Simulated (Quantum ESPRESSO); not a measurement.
# CdSe: band edges, effective masses and transport, part 4 of 5

Wanted: the gap, valleys, effective masses and constant-relaxation-time transport of CdSe.

Quantum ESPRESSO 7.5; DFT LDA, scalar-relativistic, plane waves, GBRV ultrasoft pseudopotentials.

So far, gap on the ground-state mesh (eV): step 2 (a first look on a coarse mesh) 0.242; step 3 (relaxing the structure) 0.365. The relaxed cell has a = 6.015 Å (conventional setting).

**5. Bands over the whole zone**

A mesh of 20×20×20 points at fixed density shows where the extrema lie and feeds the interpolation.

The input, nscf.in:

```
&CONTROL
  verbosity = 'high'
  calculation = 'nscf'
  prefix      = 'x'
  outdir      = './tmp'
  pseudo_dir  = './pseudo'
/
&SYSTEM
  nbnd = 17
  ibrav       = 0
  nat         = 2
  ntyp        = 2
  ecutwfc     = 40.0
  ecutrho     = 240.0
  occupations = 'smearing'
  smearing    = 'gaussian'
  degauss     = 0.002
/
&ELECTRONS
  diago_full_acc = .true.
  diago_thr_init = 1.0d-9
  conv_thr         = 1.0d-12
  mixing_beta      = 0.7
  electron_maxstep = 100
/
ATOMIC_SPECIES
 Cd    112.4140  Cd.upf
 Se     78.9710  Se.upf
CELL_PARAMETERS angstrom
     0.000000000    3.007511480    3.007511480
     3.007511480    0.000000000    3.007511480
     3.007511480    3.007511480    0.000000000
ATOMIC_POSITIONS crystal
 Cd     0.000000000   0.000000000   0.000000000
 Se     0.750000000   0.750000000   0.750000000
K_POINTS automatic
 20 20 20 0 0 0
```

The run is started by

```console
$ OMP_NUM_THREADS=1 mpirun -n 4 pw.x -nk 4 -in nscf.in > nscf.out
```

The program printed:

```text
[banner, memory and clock lines left out]
Program PWSCF v.7.5

     Atomic positions and unit cell read from directory:
     ./tmp/x.save/

     Message from routine setup:
     using ibrav=0 with symmetry is DISCOURAGED, use correct ibrav instead

     G-vector sticks info

     bravais-lattice index     =            0
     lattice parameter (alat)  =       8.0375  a.u.
     unit-cell volume          =     367.1542 (a.u.)^3
     number of atoms/cell      =            2
     number of atomic types    =            2
     number of electrons       =        18.00
     number of Kohn-Sham states=           17
     kinetic-energy cutoff     =      40.0000  Ry
     charge density cutoff     =     240.0000  Ry
     Exchange-correlation= SLA  PZ   NOGX NOGC
                           (   1   1   0   0   0   0   0)

     celldm(1)=   8.037503  celldm(2)=   0.000000  celldm(3)=   0.000000
     celldm(4)=   0.000000  celldm(5)=   0.000000  celldm(6)=   0.000000

     crystal axes: (cart. coord. in units of alat)
               a(1) = (   0.000000   0.707107   0.707107 )
               a(2) = (   0.707107   0.000000   0.707107 )
               a(3) = (   0.707107   0.707107   0.000000 )

     reciprocal axes: (cart. coord. in units 2 pi/alat)
               b(1) = ( -0.707107  0.707107  0.707107 )
               b(2) = (  0.707107 -0.707107  0.707107 )
               b(3) = (  0.707107  0.707107 -0.707107 )

     PseudoPot. # 1 for Cd read from file:
     ./pseudo/Cd.upf
     Pseudo is Ultrasoft + core correction, Zval = 12.0
     Using radial grid of  889 points,  6 beta functions with:
                l(1) =   0
                l(2) =   0
                l(3) =   1
                l(4) =   1
                l(5) =   2
                l(6) =   2
     Q(r) pseudized with  6 coefficients,  rinner =    1.000   1.000   1.000
                                                       1.000   1.000

     PseudoPot. # 2 for Se read from file:
     ./pseudo/Se.upf
     Pseudo is Ultrasoft + core correction, Zval =  6.0
     Using radial grid of  877 points,  6 beta functions with:
                l(1) =   0
                l(2) =   0
                l(3) =   1
                l(4) =   1
                l(5) =   2
                l(6) =   2
     Q(r) pseudized with  8 coefficients,  rinner =    1.300   1.300   1.300
                                                       1.300   1.300

     atomic species   valence    mass     pseudopotential
     Cd               12.00   112.41400     Cd( 1.00)
     Se                6.00    78.97100     Se( 1.00)

     24 Sym. Ops. (no inversion) found

   Cartesian axes

     site n.     atom                  positions (alat units)
         1        Cd     tau(   1) = (   0.0000000   0.0000000   0.0000000  )
         2        Se     tau(   2) = (   1.0606602   1.0606602   1.0606602  )

   Crystallographic axes

     site n.     atom                  positions (cryst. coord.)
         1        Cd     tau(   1) = (  0.0000000  0.0000000  0.0000000  )
         2        Se     tau(   2) = (  0.7500000  0.7500000  0.7500000  )

     number of k points=   256  Gaussian smearing, width (Ry)=  0.0020
                       cart. coord. in units 2pi/alat
        k(    1) = (   0.0000000   0.0000000   0.0000000), wk =   0.0002500
        k(    2) = (   0.0353553   0.0353553  -0.0353553), wk =   0.0020000
        k(    3) = (   0.0707107   0.0707107  -0.0707107), wk =   0.0020000
        k(    4) = (   0.1060660   0.1060660  -0.1060660), wk =   0.0020000
        k(    5) = (   0.1414214   0.1414214  -0.1414214), wk =   0.0020000
        k(    6) = (   0.1767767   0.1767767  -0.1767767), wk =   0.0020000
        [...]

                       cryst. coord.
        k(    1) = (   0.0000000   0.0000000   0.0000000), wk =   0.0002500
        k(    2) = (  -0.0000000  -0.0000000   0.0500000), wk =   0.0020000
        k(    3) = (  -0.0000000  -0.0000000   0.1000000), wk =   0.0020000
        k(    4) = (   0.0000000   0.0000000   0.1500000), wk =   0.0020000
        k(    5) = (  -0.0000000  -0.0000000   0.2000000), wk =   0.0020000
        k(    6) = (   0.0000000   0.0000000   0.2500000), wk =   0.0020000
        [...]

     Dense  grid:    23049 G-vectors     FFT dimensions: (  40,  40,  40)

     Smooth grid:    12507 G-vectors     FFT dimensions: (  36,  36,  36)

     Dynamical RAM for                 wfc:       0.41 MB

     Dynamical RAM for     wfc (w. buffer):       0.41 MB

     Dynamical RAM for           str. fact:       0.70 MB

     Dynamical RAM for           local pot:       0.00 MB

     Dynamical RAM for          nlocal pot:       0.86 MB

     Dynamical RAM for                qrad:       2.49 MB

     Dynamical RAM for          rho,v,vnew:       2.52 MB

     Dynamical RAM for           G-vectors:       1.41 MB

     Dynamical RAM for          h,s,v(r/c):       0.05 MB

     Dynamical RAM for          <psi|beta>:       0.01 MB

     Dynamical RAM for                 psi:       0.81 MB

     Dynamical RAM for                hpsi:       0.81 MB

     Dynamical RAM for                spsi:       0.81 MB

     Dynamical RAM for      wfcinit/wfcrot:       0.82 MB

     Dynamical RAM for           addusdens:      16.71 MB

     Check: negative core charge=   -0.000001

     The potential is recalculated from file :
     ./tmp/x.save/charge-density

     negative rho (up, down):  2.192E-02 0.000E+00
     Starting wfcs are   13 randomized atomic wfcs +    4 random wfcs

     Band Structure Calculation
     Davidson diagonalization with overlap

     Computing kpt #:     1  of    64 on this pool

     Computing kpt #:     2  of    64 on this pool

     Computing kpt #:     3  of    64 on this pool

     Computing kpt #:     4  of    64 on this pool

     Computing kpt #:     5  of    64 on this pool

     Computing kpt #:     6  of    64 on this pool

     Computing kpt #:     7  of    64 on this pool

     Computing kpt #:     8  of    64 on this pool

     Computing kpt #:     9  of    64 on this pool

     Computing kpt #:    10  of    64 on this pool

     Computing kpt #:    11  of    64 on this pool

     Computing kpt #:    12  of    64 on this pool

     Computing kpt #:    13  of    64 on this pool

     Computing kpt #:    14  of    64 on this pool

     Computing kpt #:    15  of    64 on this pool

     Computing kpt #:    16  of    64 on this pool

[...]
Computing kpt #:    57  of    64 on this pool

     Computing kpt #:    58  of    64 on this pool

     Computing kpt #:    59  of    64 on this pool

     Computing kpt #:    60  of    64 on this pool

     Computing kpt #:    61  of    64 on this pool

     Computing kpt #:    62  of    64 on this pool

     Computing kpt #:    63  of    64 on this pool

     Computing kpt #:    64  of    64 on this pool

     ethr =  1.00E-09,  avg # of iterations = 48.5

     End of band structure calculation

          k = 0.0000 0.0000 0.0000 (  1471 PWs)   bands (ev):

    -7.4741  -2.6135  -2.6135  -2.6135  -2.1940  -2.1940   5.4274   5.4274
     5.4274   5.7921  11.1985  11.1985  11.1985  15.0074  16.6798  16.6798
    17.3518

          k = 0.0354 0.0354-0.0354 (  1540 PWs)   bands (ev):

    -7.4642  -2.6105  -2.6105  -2.6066  -2.1946  -2.1946   4.9971   5.4034
     5.4034   6.1846  11.1420  11.2369  11.2369  15.1756  16.3636  16.3636
    17.1835

          k = 0.0707 0.0707-0.0707 (  1543 PWs)   bands (ev):

    -7.4352  -2.6012  -2.6012  -2.5841  -2.1953  -2.1953   4.4027   5.3353
     5.3353   6.6611  11.0267  11.3431  11.3431  15.5712  15.9447  15.9447
    16.9116

          k = 0.1061 0.1061-0.1061 (  1546 PWs)   bands (ev):

    -7.3899  -2.5871  -2.5871  -2.5441  -2.1958  -2.1958   3.7871   5.2334
     5.2334   7.0651  10.9573  11.4903  11.4903  15.6309  15.6309  15.7737
    17.0472

     [... levels at further points cut ...]
          k =-0.7071 0.3536 0.0000 (  1564 PWs)   bands (ev):

    -6.9251  -2.4132  -2.3980  -2.2336  -2.1928  -1.6675   1.1579   2.9856
     3.0088  10.4433  10.4887  11.7450  12.8450  15.9522  18.0109  18.5432
    18.7249

     the Fermi energy is     5.6181 ev
     (compare with:     5.5542 eV, computed in scf)

     XML data file, pseudopotentials, collected wavefunctions
```

Run time: 46 s. Hardware: 4 MPI ranks of Arm Neoverse V1, shared host; peak memory 0.09 GiB; 3.1 min of CPU time.

This step gave:

- gap on the band mesh: 0.3646 eV

**6. Bands along a path**

The levels are followed along a path through the zone.

A path through the symmetry points, for the eye.

bands.in, as its differences from nscf.in of step 5:

```diff
@@ -2,3 +2,3 @@
   verbosity = 'high'
-  calculation = 'nscf'
+  calculation = 'bands'
   prefix      = 'x'
@@ -35,3 +35,12 @@
  Se     0.750000000   0.750000000   0.750000000
-K_POINTS automatic
- 20 20 20 0 0 0
+K_POINTS crystal
+ 50
+   0.000000000  0.000000000  0.000000000 1
+  -0.062500000 -0.062500000  0.000000000 1
+  -0.125000000 -0.125000000  0.000000000 1
+  -0.187500000 -0.187500000  0.000000000 1
+  -0.250000000 -0.250000000  0.000000000 1
+  -0.312500000 -0.312500000  0.000000000 1
+  -0.375000000 -0.375000000  0.000000000 1
+  -0.437500000 -0.437500000  0.000000000 1
+      [... 42 more points cut here ...]
```

The run is started by

```console
$ OMP_NUM_THREADS=1 mpirun -n 4 pw.x -nk 4 -in bands.in > bands.out
```

The program printed:

```text
[banner, memory and clock lines left out]
Program PWSCF v.7.5

     Atomic positions and unit cell read from directory:
     ./tmp/x.save/

     Message from routine setup:
     using ibrav=0 with symmetry is DISCOURAGED, use correct ibrav instead

     G-vector sticks info

     bravais-lattice index     =            0
     lattice parameter (alat)  =       8.0375  a.u.
     unit-cell volume          =     367.1542 (a.u.)^3
     number of atoms/cell      =            2
     number of atomic types    =            2
     number of electrons       =        18.00
     number of Kohn-Sham states=           17
     kinetic-energy cutoff     =      40.0000  Ry
     charge density cutoff     =     240.0000  Ry
     Exchange-correlation= SLA  PZ   NOGX NOGC
                           (   1   1   0   0   0   0   0)

     celldm(1)=   8.037503  celldm(2)=   0.000000  celldm(3)=   0.000000
     celldm(4)=   0.000000  celldm(5)=   0.000000  celldm(6)=   0.000000

     crystal axes: (cart. coord. in units of alat)
               a(1) = (   0.000000   0.707107   0.707107 )
               a(2) = (   0.707107   0.000000   0.707107 )
               a(3) = (   0.707107   0.707107   0.000000 )

     reciprocal axes: (cart. coord. in units 2 pi/alat)
               b(1) = ( -0.707107  0.707107  0.707107 )
               b(2) = (  0.707107 -0.707107  0.707107 )
               b(3) = (  0.707107  0.707107 -0.707107 )

     PseudoPot. # 1 for Cd read from file:
     ./pseudo/Cd.upf
     Pseudo is Ultrasoft + core correction, Zval = 12.0
     Using radial grid of  889 points,  6 beta functions with:
                l(1) =   0
                l(2) =   0
                l(3) =   1
                l(4) =   1
                l(5) =   2
                l(6) =   2
     Q(r) pseudized with  6 coefficients,  rinner =    1.000   1.000   1.000
                                                       1.000   1.000

     PseudoPot. # 2 for Se read from file:
     ./pseudo/Se.upf
     Pseudo is Ultrasoft + core correction, Zval =  6.0
     Using radial grid of  877 points,  6 beta functions with:
                l(1) =   0
                l(2) =   0
                l(3) =   1
                l(4) =   1
                l(5) =   2
                l(6) =   2
     Q(r) pseudized with  8 coefficients,  rinner =    1.300   1.300   1.300
                                                       1.300   1.300

     atomic species   valence    mass     pseudopotential
     Cd               12.00   112.41400     Cd( 1.00)
     Se                6.00    78.97100     Se( 1.00)

     24 Sym. Ops. (no inversion) found

   Cartesian axes

     site n.     atom                  positions (alat units)
         1        Cd     tau(   1) = (   0.0000000   0.0000000   0.0000000  )
         2        Se     tau(   2) = (   1.0606602   1.0606602   1.0606602  )

   Crystallographic axes

     site n.     atom                  positions (cryst. coord.)
         1        Cd     tau(   1) = (  0.0000000  0.0000000  0.0000000  )
         2        Se     tau(   2) = (  0.7500000  0.7500000  0.7500000  )

     number of k points=    50  Gaussian smearing, width (Ry)=  0.0020
                       cart. coord. in units 2pi/alat
        k(    1) = (   0.0000000   0.0000000   0.0000000), wk =   0.0400000
        k(    2) = (   0.0000000   0.0000000  -0.0883883), wk =   0.0400000
        k(    3) = (   0.0000000   0.0000000  -0.1767767), wk =   0.0400000
        k(    4) = (  -0.0000000   0.0000000  -0.2651650), wk =   0.0400000
        k(    5) = (   0.0000000   0.0000000  -0.3535534), wk =   0.0400000
        k(    6) = (   0.0000000  -0.0000000  -0.4419417), wk =   0.0400000
        [...]

                       cryst. coord.
        k(    1) = (   0.0000000   0.0000000   0.0000000), wk =   0.0400000
        k(    2) = (  -0.0625000  -0.0625000   0.0000000), wk =   0.0400000
        k(    3) = (  -0.1250000  -0.1250000   0.0000000), wk =   0.0400000
        k(    4) = (  -0.1875000  -0.1875000   0.0000000), wk =   0.0400000
        k(    5) = (  -0.2500000  -0.2500000   0.0000000), wk =   0.0400000
        k(    6) = (  -0.3125000  -0.3125000   0.0000000), wk =   0.0400000
        [...]

     Dense  grid:    23049 G-vectors     FFT dimensions: (  40,  40,  40)

     Smooth grid:    12507 G-vectors     FFT dimensions: (  36,  36,  36)

     Dynamical RAM for                 wfc:       0.41 MB

     Dynamical RAM for     wfc (w. buffer):       0.41 MB

     Dynamical RAM for           str. fact:       0.70 MB

     Dynamical RAM for           local pot:       0.00 MB

     Dynamical RAM for          nlocal pot:       0.86 MB

     Dynamical RAM for                qrad:       2.49 MB

     Dynamical RAM for          rho,v,vnew:       2.52 MB

     Dynamical RAM for           G-vectors:       1.41 MB

     Dynamical RAM for          h,s,v(r/c):       0.05 MB

     Dynamical RAM for          <psi|beta>:       0.01 MB

     Dynamical RAM for                 psi:       0.81 MB

     Dynamical RAM for                hpsi:       0.81 MB

     Dynamical RAM for                spsi:       0.81 MB

     Dynamical RAM for      wfcinit/wfcrot:       0.82 MB

     Dynamical RAM for           addusdens:      16.71 MB

     Check: negative core charge=   -0.000001

     The potential is recalculated from file :
     ./tmp/x.save/charge-density

     negative rho (up, down):  2.192E-02 0.000E+00
     Starting wfcs are   13 randomized atomic wfcs +    4 random wfcs

     Band Structure Calculation
     Davidson diagonalization with overlap

     Computing kpt #:     1  of    13 on this pool

     Computing kpt #:     2  of    13 on this pool

     Computing kpt #:     3  of    13 on this pool

     Computing kpt #:     4  of    13 on this pool

     Computing kpt #:     5  of    13 on this pool

     Computing kpt #:     6  of    13 on this pool

     Computing kpt #:     7  of    13 on this pool

     Computing kpt #:     8  of    13 on this pool

     Computing kpt #:     9  of    13 on this pool

     Computing kpt #:    10  of    13 on this pool

     Computing kpt #:    11  of    13 on this pool

     Computing kpt #:    12  of    13 on this pool

     Computing kpt #:    13  of    13 on this pool

     ethr =  1.00E-09,  avg # of iterations = 49.5

     End of band structure calculation

          k = 0.0000 0.0000 0.0000 (  1471 PWs)   bands (ev):

    -7.4741  -2.6135  -2.6135  -2.6135  -2.1940  -2.1940   5.4274   5.4274
     5.4274   5.7921  11.1985  11.1985  11.1985  15.0074  16.6798  16.6798
    17.3518

          k = 0.0000 0.0000-0.0884 (  1543 PWs)   bands (ev):

    -7.4535  -2.6043  -2.6042  -2.6042  -2.1981  -2.1918   4.8011   5.3247
     5.3247   6.4499  10.9706  11.3380  11.3380  15.3200  15.7640  16.7094
    17.4876

          k = 0.0000 0.0000-0.1768 (  1547 PWs)   bands (ev):

    -7.3946  -2.5764  -2.5764  -2.5749  -2.2078  -2.1847   4.0638   5.0512
     5.0512   7.2633  10.4634  11.7254  11.7254  14.5335  16.2929  16.7974
    17.8915

          k =-0.0000 0.0000-0.2652 (  1559 PWs)   bands (ev):

    -7.3058  -2.5330  -2.5330  -2.5236  -2.2173  -2.1740   3.3619   4.6819
     4.6819   8.0215   9.9091  12.2950  12.2950  13.6442  16.9401  17.4485
    18.5519

     [... levels at further points cut ...]
          k = 0.0000 0.0000-0.7071 (  1588 PWs)   bands (ev):

    -6.9241  -2.4173  -2.3200  -2.3200  -2.1282  -1.8169   1.0788   3.3984
     3.3984   8.2961   9.0506  14.4170  15.6268  15.6268  17.8074  18.8501
    18.8501

     XML data file, pseudopotentials, collected wavefunctions
```

Wall time 9.6 s (4 MPI ranks); peak memory 0.09 GiB.

The electronic bands at the labelled points (eV, zero at the Fermi or highest occupied level of the dense run; v1 is the highest filled band, c1 the lowest empty one):

| point | v3 | v2 | v1 | c1 | c2 |
| --- | --- | --- | --- | --- | --- |
| Γ | -0.19 | -0.19 | -0.19 | 0.17 | 5.58 |
| halfway | -2.92 | -1.33 | -1.33 | 2.96 | 3.82 |
| X | -4.54 | -2.22 | -2.22 | 2.68 | 3.43 |
| halfway | -4.52 | -2.52 | -2.12 | 2.97 | 3.82 |
| U | -4.49 | -2.94 | -1.85 | 3.32 | 4.88 |
| jump to K | -4.49 | -2.94 | -1.85 | 3.32 | 4.88 |
| halfway | -3.33 | -1.73 | -0.66 | 2.85 | 5.34 |
| Γ | -0.19 | -0.19 | -0.19 | 0.17 | 5.58 |
| halfway | -3.05 | -0.64 | -0.64 | 1.92 | 5.62 |
| L | -4.91 | -1.02 | -1.02 | 1.99 | 6.14 |
| halfway | -4.63 | -2.35 | -1.54 | 3.56 | 5.08 |
| W | -4.46 | -2.63 | -2.61 | 4.83 | 4.87 |
| halfway | -4.50 | -2.44 | -2.42 | 3.45 | 4.02 |
| X | -4.54 | -2.22 | -2.22 | 2.68 | 3.43 |

The electronic bands as a text plot (rows in eV, shown from -4.9 to 3.4 only):

```
    3.3 |       ++   +   ++   ++                              +
    2.9 |     ++  +   +++       +                    +         +
    2.6 |    +     +++                              +           +
    2.2 |                        ++               ++
    1.9 |                                   ++++++
    1.5 |  ++                      ++      +
    1.2 |                                ++
    0.8 | +                          +  +
    0.5 |
    0.1 |+                            ++
   -0.2 |**                        ********
   -0.6 |  **                   *****      **
   -0.9 | *  *                **     *  *    *******
   -1.3 |     **            **   **               ****
   -1.6 |  **   **         *    *        **         * *
   -2.0 |         *    ****        **                * **
   -2.3 |    *     ****       **           *          *  *   ****
   -2.6 |              **   **   **                    ******
   -3.0 |     **         ***                *
   -3.3 |                       *
   -3.7 |       **                           **
   -4.0 |         *           **
   -4.4 |          ***********                 *       **********
   -4.7 |                                       *******
         Γ           X  U|K            Γ         L        W     X
```

On this path the gap is direct, 0.36 eV, with the valence top at Γ and the conduction bottom at Γ.

(Continued in part 5 of 5.)

[Launcher and loader lines and one remark on files are left out of these logs.]

[Logs are printed without paths, hosts, clocks, repeated set-up lines and the standing remarks that a program may print on its own settings, such as how far it seeks lower states.]

[Hosts, paths, dates, database ids (printed as entryN), source tags and the programs' standing remarks are cut or masked in the printed files.]
